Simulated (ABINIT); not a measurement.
# GaS (P6_3/mmc): G0W0 in ABINIT against the bands in the screening

How does the gap of GaS (P6_3/mmc) converge in the bands in the screening?

Program: ABINIT 10.8.3. Level of theory: PBE and many-body steps on it, plane waves. Results are calculated unless marked as measured.

## Step 1: Starting point

The structure is hexagonal, space group P6_3/mmc (No. 194). The conventional cell has a = 3.585 Å, b = 3.585 Å, c = 15.500 Å, α = 90.00°, β = 90.00°, γ = 120.00°. Nearest to Ga lie 3 S at 2.34 Å and 1 Ga at 2.48 Å. Nearest to S lie 3 Ga at 2.34 Å. Farther neighbours and most contacts between anions are not listed.

The cell and positions come from the Crystallography Open Database and are kept as given unless a step says otherwise.

## Step 2: Screening, 3×3×1 mesh, 46 bands, screening to 106.1 eV

This step: ABINIT 10.8.3; RPA screening on PBE, plane waves, norm-conserving pseudopotentials.

The RPA dielectric matrix is built and inverted for each q.

run.abi

```
acell 3*1.0 Angstrom
rprim 
  3.585000000019 -0.000000000004 0.000000000000
  -1.792500000006 3.104701072586 0.000000000000
  0.000000000000 0.000000000000 15.500000000000
ntypat 2
znucl 31 16
natom 8
typat 1 1 1 1 2 2 2 2
xred 
  0.333333333333 0.666666666667 0.170000000000
  0.666666666667 0.333333333333 0.670000000000
  0.333333333333 0.666666666667 0.330000000000
  0.666666666667 0.333333333333 0.830000000000
  0.333333333333 0.666666666667 0.600000000000
  0.666666666667 0.333333333333 0.100000000000
  0.333333333333 0.666666666667 0.900000000000
  0.666666666667 0.333333333333 0.400000000000
pp_dirpath "pseudos"
pseudos "Ga.upf, S.upf"
ecut 36
ngkpt 3 3 1
nshiftk 1
shiftk 0 0 0
kptopt 1
chksymbreak 0
istwfk *1
occopt 1
irdwfk 1
optdriver 3
nband 46
ecuteps 3.9
inclvkb 2
awtr 1
symchi 1
indata_prefix "in"
outdata_prefix "out"
tmpdata_prefix "tmp"
```

Started as:

```bash
> OMP_NUM_THREADS=1 mpirun -n 8 abinit run.abi > log
```

What it wrote:

```text
.Version 10.8.3 of ABINIT. v10.8.2 released Aug 2026.

 Symmetries : space group P6_3/m m c (#194); Bravais hP (primitive hexag.)
[... echo of the input left out ...]
== DATASET  1 ==================================================================
-   mpi_nproc: 8, omp_nthreads: 1 (-1 if OMP is not activated)

--- !DatasetInfo
iteration_state: {dtset: 1, }
dimensions: {natom: 8, nkpt: 3, mband: 46, nsppol: 1, nspinor: 1, nspden: 1, mpw: 12039, }
cutoff_energies: {ecut:  36.0, pawecutdg:  -1.0, }
electrons: {nelect:   7.60000000E+01, charge:   0.00000000E+00, occopt:   1.00000000E+00, tsmear:   1.00000000E-02, }

 SCREENING: Calculation of the susceptibility and dielectric matrices

 Based on a program developped by R.W. Godby, V. Olevano, G. Onida, and L. Reining.
 Incorporated in ABINIT by V. Olevano, G.-M. Rignanese, and M. Torrent.
.Using double precision arithmetic ; gwpc =  8

[... cell and pseudopotentials left out ...]
--------------------------------------------------------------------------------

 ==== K-mesh for the wavefunctions ====
 Number of points in the irreducible wedge :     3
[... list of points left out ...]
 Together with 24 symmetry operations and time-reversal symmetry
 yields     9 points in the full Brillouin Zone.

 ==== Q-mesh for the screening function ====
 Number of points in the irreducible wedge :     3
[... list of points left out ...]
 Together with 24 symmetry operations and time-reversal symmetry
 yields     9 points in the full Brillouin Zone.

 setmesh: FFT mesh size selected  =    24x   24x  108
          total number of points  =        62208

 vcoul_init : cutoff-mode = AUXILIARY_FUNCTION
 q-points for optical limit:   1
     1)      0.000010    0.000020    0.000030

- screening: taking advantage of time-reversal symmetry
- Maximum band index for partially occupied states nbvw = 38
- Remaining bands to be divided among processors   nbcw = 8
- Number of bands treated by each node ~1

 Number of electrons calculated from density =   76.0000; Expected =   76.0000
 average of density, n =  0.065279
 r_s =    1.5407
 omega_plasma =   24.6458 [eV]

 calculating chi0 at frequencies [eV] :
  1    0.000000E+00    0.000000E+00
  2    0.000000E+00    2.464585E+01

--------------------------------------------------------------------------------
  q-point number  1        q = ( 0.000000, 0.000000, 0.000000) [r.l.u.]
--------------------------------------------------------------------------------
[... chi0 elements left out ...]
 For q-point:  0.000010 0.000020 0.000030
  dielectric constant =   9.0574
  dielectric constant without local fields =  10.0687

  Average fulfillment of the sum rule on Im[epsilon] for q-point    1 :     15.76  [%]
[... wings left out ...]
  q-point number  2        q = ( 0.333333, 0.000000, 0.000000) [r.l.u.]
--------------------------------------------------------------------------------
[... chi0 elements left out ...]
  Average fulfillment of the sum rule on Im[epsilon] for q-point    2 :     10.04  [%]

 [... 1 further q-points ...]
```

Elapsed: 13 s, on 8 MPI ranks of AMD EPYC 7R43, shared host; peak memory 2.1 GiB.

This step gave:

* ε∞ with local fields, on this mesh, along the program's q direction: 9.057
* the same without local fields: 10.07
* plasma frequency: 24.65 eV
* plane waves in the screening matrix: 393

Local fields lower ε∞ by 10 %. On a Γ-centred mesh this coarse the value itself is usually too large, while a short band sum pulls it down.

## Step 3: 46 bands

This step: G0W0 on PBE, plane waves, norm-conserving pseudopotentials.

Edit run.abi of step 2 so:

```diff
@@ -29,8 +29,15 @@
 irdwfk 1
-optdriver 3
-nband 46
+optdriver 4
+nband 137
+gwcalctyp 0
+ecutsigx 36
+symsigma 1
+nkptgw 1
+kptgw 
+  0.0000000000 0.0000000000 0.0000000000
+bdgw 
+  36 40
 ecuteps 3.9
-inclvkb 2
-awtr 1
-symchi 1
+irdscr 1
+ppmodel 1
 indata_prefix "in"
```

What it wrote:

```text
.Version 10.8.3 of ABINIT. v10.8.2 released Aug 2026.

 Symmetries : space group P6_3/m m c (#194); Bravais hP (primitive hexag.)
[... echo of the input left out ...]
== DATASET  1 ==================================================================
-   mpi_nproc: 8, omp_nthreads: 1 (-1 if OMP is not activated)

--- !DatasetInfo
iteration_state: {dtset: 1, }
dimensions: {natom: 8, nkpt: 3, mband: 137, nsppol: 1, nspinor: 1, nspden: 1, mpw: 12039, }
cutoff_energies: {ecut:  36.0, pawecutdg:  -1.0, }
electrons: {nelect:   7.60000000E+01, charge:   0.00000000E+00, occopt:   1.00000000E+00, tsmear:   1.00000000E-02, }

 SIGMA: Calculation of the GW corrections

 Based on a program developped by R.W. Godby, V. Olevano, G. Onida, and L. Reining.
 Incorporated in ABINIT by V. Olevano, G.-M. Rignanese, and M. Torrent.
.Using double precision arithmetic ; gwpc =  8

[... cell and pseudopotentials left out ...]
--------------------------------------------------------------------------------

 ==== K-mesh for the wavefunctions ====
 Number of points in the irreducible wedge :     3
[... list of points left out ...]
 Together with 24 symmetry operations and time-reversal symmetry
 yields     9 points in the full Brillouin Zone.

 ==== Q-mesh for screening function ====
 Number of points in the irreducible wedge :     3
[... list of points left out ...]
 Together with 24 symmetry operations and time-reversal symmetry
 yields     9 points in the full Brillouin Zone.

 vcoul_init : cutoff-mode = AUXILIARY_FUNCTION
 q-points for optical limit:   1
     1)      0.000010    0.000020    0.000030
 setmesh: FFT mesh size selected  =    32x   32x  160
          total number of points  =       163840

 Number of electrons calculated from density =   76.0000; Expected =   76.0000
 average of density, n =  0.065279
 r_s =    1.5407
 omega_plasma =   24.6458 [eV]

 === KS Band Gaps ===
  >>>> For spin  1
   Minimum direct gap =   1.6510 [eV], located at k-point      :   0.0000  0.0000  0.0000
   Fundamental gap    =   1.6510 [eV], Top of valence bands at :   0.0000  0.0000  0.0000
                                       Bottom of conduction at :   0.0000  0.0000  0.0000
 SIGMA fundamental parameters:
 PLASMON POLE MODEL  1
 number of plane-waves for SigmaX                12001
 number of plane-waves for SigmaC and W            393
 number of plane-waves for wavefunctions         12001
 number of bands                                   137
 number of independent spin polarizations            1
 number of spinorial components                      1
 number of k-points in IBZ                           3
 number of q-points in IBZ                           3
 number of symmetry operations                      24
 number of k-points in BZ                            9
 number of q-points in BZ                            9
 number of frequencies for dSigma/dE                 9
 frequency step for dSigma/dE [eV]                0.25
 number of omega for Sigma on real axis              0
 max omega for Sigma on real axis  [eV]           0.00
 zcut for avoiding poles [eV]                     0.10

 EPSILON^-1 parameters (SCR file):
 dimension of the eps^-1 matrix on file            393
 dimension of the eps^-1 matrix used               393
 number of plane-waves for wavefunctions         12001
 number of bands                                    46
 number of q-points in IBZ                           3
 number of frequencies                               2
 number of real frequencies                          1
 number of imag frequencies                          1

 matrix elements of self-energy operator (all in [eV])

 Perturbative Calculation

--- !SelfEnergy_ee
iteration_state: {dtset: 1, }
kpoint     : [   0.000,    0.000,    0.000, ]
spin       : 1
KS_gap     :    1.651
QP_gap     :    3.193
Delta_QP_KS:    1.542
data: !SigmaeeData |
     Band     E0 <VxcDFT>   SigX SigC(E0)      Z dSigC/dE  Sig(E)    E-E0       E
       36   2.292 -13.993 -17.169   2.778   0.769  -0.301 -14.299  -0.306   1.986
       37   2.292 -13.993 -17.169   2.778   0.769  -0.301 -14.299  -0.306   1.986
       38   3.710 -13.127 -15.447   2.082   0.778  -0.286 -13.312  -0.185   3.525
       39   5.361 -12.227  -7.850  -2.669   0.795  -0.258 -10.869   1.357   6.718
       40   6.061 -12.630  -8.049  -2.764   0.786  -0.272 -11.202   1.428   7.490

== END DATASET(S) ==============================================================
================================================================================

 -outvars: echo values of variables after computation  --------
           etotal      0.0000000000E+00
            nband         137
             nkpt           3
          spgroup         194
 [... the other variables as echoed above ...]

 Calculation completed.
```

Run time: 13 s. Hardware: 8 MPI ranks; peak memory 1.9 GiB.

Numbers from this step:

- G0W0 gap on the points computed: 3.193 eV
- starting gap on the mesh: 1.651 eV
- k of the valence top: 0, 0, 0
- k of the conduction bottom: 0, 0, 0
- Z at the valence top: 0.778
- Z at the conduction bottom: 0.795
- least direct G0W0 gap on the computed points: 3.193 eV

## Step 4: Screening, 3×3×1 mesh, 60 bands, screening to 106.1 eV

This step: RPA screening on PBE, plane waves, norm-conserving pseudopotentials.

Edit run.abi of step 3 so:

```diff
@@ -29,15 +29,8 @@
 irdwfk 1
-optdriver 4
-nband 137
-gwcalctyp 0
-ecutsigx 36
-symsigma 1
-nkptgw 1
-kptgw 
-  0.0000000000 0.0000000000 0.0000000000
-bdgw 
-  36 40
+optdriver 3
+nband 60
 ecuteps 3.9
-irdscr 1
-ppmodel 1
+inclvkb 2
+awtr 1
+symchi 1
 indata_prefix "in"
```

What it wrote:

```text
.Version 10.8.3 of ABINIT. v10.8.2 released Aug 2026.

 Symmetries : space group P6_3/m m c (#194); Bravais hP (primitive hexag.)
[... echo of the input left out ...]
== DATASET  1 ==================================================================
-   mpi_nproc: 8, omp_nthreads: 1 (-1 if OMP is not activated)

--- !DatasetInfo
iteration_state: {dtset: 1, }
dimensions: {natom: 8, nkpt: 3, mband: 60, nsppol: 1, nspinor: 1, nspden: 1, mpw: 12039, }
cutoff_energies: {ecut:  36.0, pawecutdg:  -1.0, }
electrons: {nelect:   7.60000000E+01, charge:   0.00000000E+00, occopt:   1.00000000E+00, tsmear:   1.00000000E-02, }

 SCREENING: Calculation of the susceptibility and dielectric matrices

 Based on a program developped by R.W. Godby, V. Olevano, G. Onida, and L. Reining.
 Incorporated in ABINIT by V. Olevano, G.-M. Rignanese, and M. Torrent.
.Using double precision arithmetic ; gwpc =  8

[... cell and pseudopotentials left out ...]
--------------------------------------------------------------------------------

 ==== K-mesh for the wavefunctions ====
 Number of points in the irreducible wedge :     3
[... list of points left out ...]
 Together with 24 symmetry operations and time-reversal symmetry
 yields     9 points in the full Brillouin Zone.

 ==== Q-mesh for the screening function ====
 Number of points in the irreducible wedge :     3
[... list of points left out ...]
 Together with 24 symmetry operations and time-reversal symmetry
 yields     9 points in the full Brillouin Zone.

 setmesh: FFT mesh size selected  =    24x   24x  108
          total number of points  =        62208

 vcoul_init : cutoff-mode = AUXILIARY_FUNCTION
 q-points for optical limit:   1
     1)      0.000010    0.000020    0.000030

- screening: taking advantage of time-reversal symmetry
- Maximum band index for partially occupied states nbvw = 38
- Remaining bands to be divided among processors   nbcw = 22
- Number of bands treated by each node ~2

 Number of electrons calculated from density =   76.0000; Expected =   76.0000
 average of density, n =  0.065279
 r_s =    1.5407
 omega_plasma =   24.6458 [eV]

 calculating chi0 at frequencies [eV] :
  1    0.000000E+00    0.000000E+00
  2    0.000000E+00    2.464585E+01

--------------------------------------------------------------------------------
  q-point number  1        q = ( 0.000000, 0.000000, 0.000000) [r.l.u.]
--------------------------------------------------------------------------------
[... chi0 elements left out ...]
 For q-point:  0.000010 0.000020 0.000030
  dielectric constant =   9.5290
  dielectric constant without local fields =  10.9175

  Average fulfillment of the sum rule on Im[epsilon] for q-point    1 :     29.67  [%]
[... wings left out ...]
  q-point number  2        q = ( 0.333333, 0.000000, 0.000000) [r.l.u.]
--------------------------------------------------------------------------------
[... chi0 elements left out ...]
  Average fulfillment of the sum rule on Im[epsilon] for q-point    2 :     22.30  [%]

 [... 1 further q-points ...]
```

It took 19 s on 8 MPI ranks; peak memory 2.4 GiB; 2.5 min of CPU time.

This step gave:

```
ε∞ with local fields, on this mesh, along the program's q direction : 9.529
the same without local fields                                       : 10.92
plasma frequency                                                    : 24.65 eV
plane waves in the screening matrix                                 : 393
```

## Step 5: 60 bands

The self-energy is evaluated for the states that the input lists, and the levels follow from it, in one-shot runs by the linearised quasiparticle equation.

This step: G0W0 on PBE, plane waves, norm-conserving pseudopotentials.

Edit run.abi of step 4 so:

```diff
@@ -29,8 +29,15 @@
 irdwfk 1
-optdriver 3
-nband 60
+optdriver 4
+nband 137
+gwcalctyp 0
+ecutsigx 36
+symsigma 1
+nkptgw 1
+kptgw 
+  0.0000000000 0.0000000000 0.0000000000
+bdgw 
+  36 40
 ecuteps 3.9
-inclvkb 2
-awtr 1
-symchi 1
+irdscr 1
+ppmodel 1
 indata_prefix "in"
```

What it wrote:

```text
.Version 10.8.3 of ABINIT. v10.8.2 released Aug 2026.

 Symmetries : space group P6_3/m m c (#194); Bravais hP (primitive hexag.)
[... echo of the input left out ...]
== DATASET  1 ==================================================================
-   mpi_nproc: 8, omp_nthreads: 1 (-1 if OMP is not activated)

--- !DatasetInfo
iteration_state: {dtset: 1, }
dimensions: {natom: 8, nkpt: 3, mband: 137, nsppol: 1, nspinor: 1, nspden: 1, mpw: 12039, }
cutoff_energies: {ecut:  36.0, pawecutdg:  -1.0, }
electrons: {nelect:   7.60000000E+01, charge:   0.00000000E+00, occopt:   1.00000000E+00, tsmear:   1.00000000E-02, }

 SIGMA: Calculation of the GW corrections

 Based on a program developped by R.W. Godby, V. Olevano, G. Onida, and L. Reining.
 Incorporated in ABINIT by V. Olevano, G.-M. Rignanese, and M. Torrent.
.Using double precision arithmetic ; gwpc =  8

[... cell and pseudopotentials left out ...]
--------------------------------------------------------------------------------

 ==== K-mesh for the wavefunctions ====
 Number of points in the irreducible wedge :     3
[... list of points left out ...]
 Together with 24 symmetry operations and time-reversal symmetry
 yields     9 points in the full Brillouin Zone.

 ==== Q-mesh for screening function ====
 Number of points in the irreducible wedge :     3
[... list of points left out ...]
 Together with 24 symmetry operations and time-reversal symmetry
 yields     9 points in the full Brillouin Zone.

 vcoul_init : cutoff-mode = AUXILIARY_FUNCTION
 q-points for optical limit:   1
     1)      0.000010    0.000020    0.000030
 setmesh: FFT mesh size selected  =    32x   32x  160
          total number of points  =       163840

 Number of electrons calculated from density =   76.0000; Expected =   76.0000
[...]
number of q-points in IBZ                           3
 number of symmetry operations                      24
 number of k-points in BZ                            9
 number of q-points in BZ                            9
 number of frequencies for dSigma/dE                 9
 frequency step for dSigma/dE [eV]                0.25
 number of omega for Sigma on real axis              0
 max omega for Sigma on real axis  [eV]           0.00
 zcut for avoiding poles [eV]                     0.10

 EPSILON^-1 parameters (SCR file):
 dimension of the eps^-1 matrix on file            393
 dimension of the eps^-1 matrix used               393
 number of plane-waves for wavefunctions         12001
 number of bands                                    60
 number of q-points in IBZ                           3
 number of frequencies                               2
 number of real frequencies                          1
 number of imag frequencies                          1

 matrix elements of self-energy operator (all in [eV])

 Perturbative Calculation

--- !SelfEnergy_ee
iteration_state: {dtset: 1, }
kpoint     : [   0.000,    0.000,    0.000, ]
spin       : 1
KS_gap     :    1.651
QP_gap     :    2.740
Delta_QP_KS:    1.089
data: !SigmaeeData |
     Band     E0 <VxcDFT>   SigX SigC(E0)      Z dSigC/dE  Sig(E)    E-E0       E
       36   2.292 -13.993 -17.169   2.930   0.771  -0.297 -14.183  -0.190   2.102
       37   2.292 -13.993 -17.169   2.930   0.771  -0.297 -14.183  -0.190   2.102
       38   3.710 -13.127 -15.447   2.119   0.779  -0.284 -13.284  -0.157   3.553
       39   5.361 -12.227  -7.850  -3.203   0.794  -0.259 -11.294   0.932   6.293
       40   6.061 -12.630  -8.049  -3.270   0.788  -0.269 -11.597   1.033   7.094

== END DATASET(S) ==============================================================
================================================================================

 -outvars: echo values of variables after computation  --------
           etotal      0.0000000000E+00
            nband         137
             nkpt           3
          spgroup         194
 [... the other variables as echoed above ...]

 Calculation completed.
```

It took 12 s on 8 MPI ranks; peak memory 1.9 GiB; 96 s of CPU time.

Numbers from this step:

| Item | Value |
| --- | --- |
| G0W0 gap on the points computed | 2.74 eV |
| starting gap on the mesh | 1.651 eV |
| k of the valence top | 0, 0, 0 |
| k of the conduction bottom | 0, 0, 0 |
| Z at the valence top | 0.779 |
| Z at the conduction bottom | 0.794 |
| least direct G0W0 gap on the computed points | 2.74 eV |

The gap on the mesh goes from 1.65 eV to 2.74 eV, a correction of +1.09 eV.

## Step 6: Screening, 3×3×1 mesh, 137 bands, screening to 106.1 eV

This step: RPA screening on PBE, plane waves, norm-conserving pseudopotentials.

Edit run.abi of step 5 so:

```diff
@@ -29,15 +29,8 @@
 irdwfk 1
-optdriver 4
+optdriver 3
 nband 137
-gwcalctyp 0
-ecutsigx 36
-symsigma 1
-nkptgw 1
-kptgw 
-  0.0000000000 0.0000000000 0.0000000000
-bdgw 
-  36 40
 ecuteps 3.9
-irdscr 1
-ppmodel 1
+inclvkb 2
+awtr 1
+symchi 1
 indata_prefix "in"
```

What it wrote:

```text
.Version 10.8.3 of ABINIT. v10.8.2 released Aug 2026.

 Symmetries : space group P6_3/m m c (#194); Bravais hP (primitive hexag.)
[... echo of the input left out ...]
== DATASET  1 ==================================================================
-   mpi_nproc: 8, omp_nthreads: 1 (-1 if OMP is not activated)

--- !DatasetInfo
iteration_state: {dtset: 1, }
dimensions: {natom: 8, nkpt: 3, mband: 137, nsppol: 1, nspinor: 1, nspden: 1, mpw: 12039, }
cutoff_energies: {ecut:  36.0, pawecutdg:  -1.0, }
[...]
--------------------------------------------------------------------------------
[... chi0 elements left out ...]
 For q-point:  0.000010 0.000020 0.000030
  dielectric constant =   9.6682
  dielectric constant without local fields =  11.0619

  Average fulfillment of the sum rule on Im[epsilon] for q-point    1 :     46.74  [%]
[... wings left out ...]
  q-point number  2        q = ( 0.333333, 0.000000, 0.000000) [r.l.u.]
--------------------------------------------------------------------------------
[... chi0 elements left out ...]
  Average fulfillment of the sum rule on Im[epsilon] for q-point    2 :     43.15  [%]

 [... 1 further q-points ...]
```

The job ended after 84 s (8 MPI ranks; peak memory 2.8 GiB).

This step gave:

| Item | Value |
| --- | --- |
| ε∞ with local fields, on this mesh, along the program's q direction | 9.668 |
| the same without local fields | 11.06 |
| plasma frequency | 24.65 eV |
| plane waves in the screening matrix | 393 |

[end of part 1 of 2]

[Paths, hosts, dates, memory and timing lines, banners, echoed tables and standing remarks are left out of the program output.]

[Logs are printed without paths, hosts, clocks, repeated set-up lines and the standing remarks that a program may print on its own settings, such as how far it seeks lower states.]

[Runs of the session that timed out or met a known fault of the program may be left out.]

[Hosts, paths, dates, database ids (printed as entryN), source tags and the programs' standing remarks are cut or masked in the printed files.]

[G0W0 gaps are taken among the corrected bands and points alone; a level outside them can change the order at an edge.]

[Where the unnamed code stands beside ABINIT at settings called matched, ABINIT's density can come from a denser mesh and the files from another edition; pairs whose starting gaps differed by over 0.03 eV were left out, so agreement reads better than it is.]
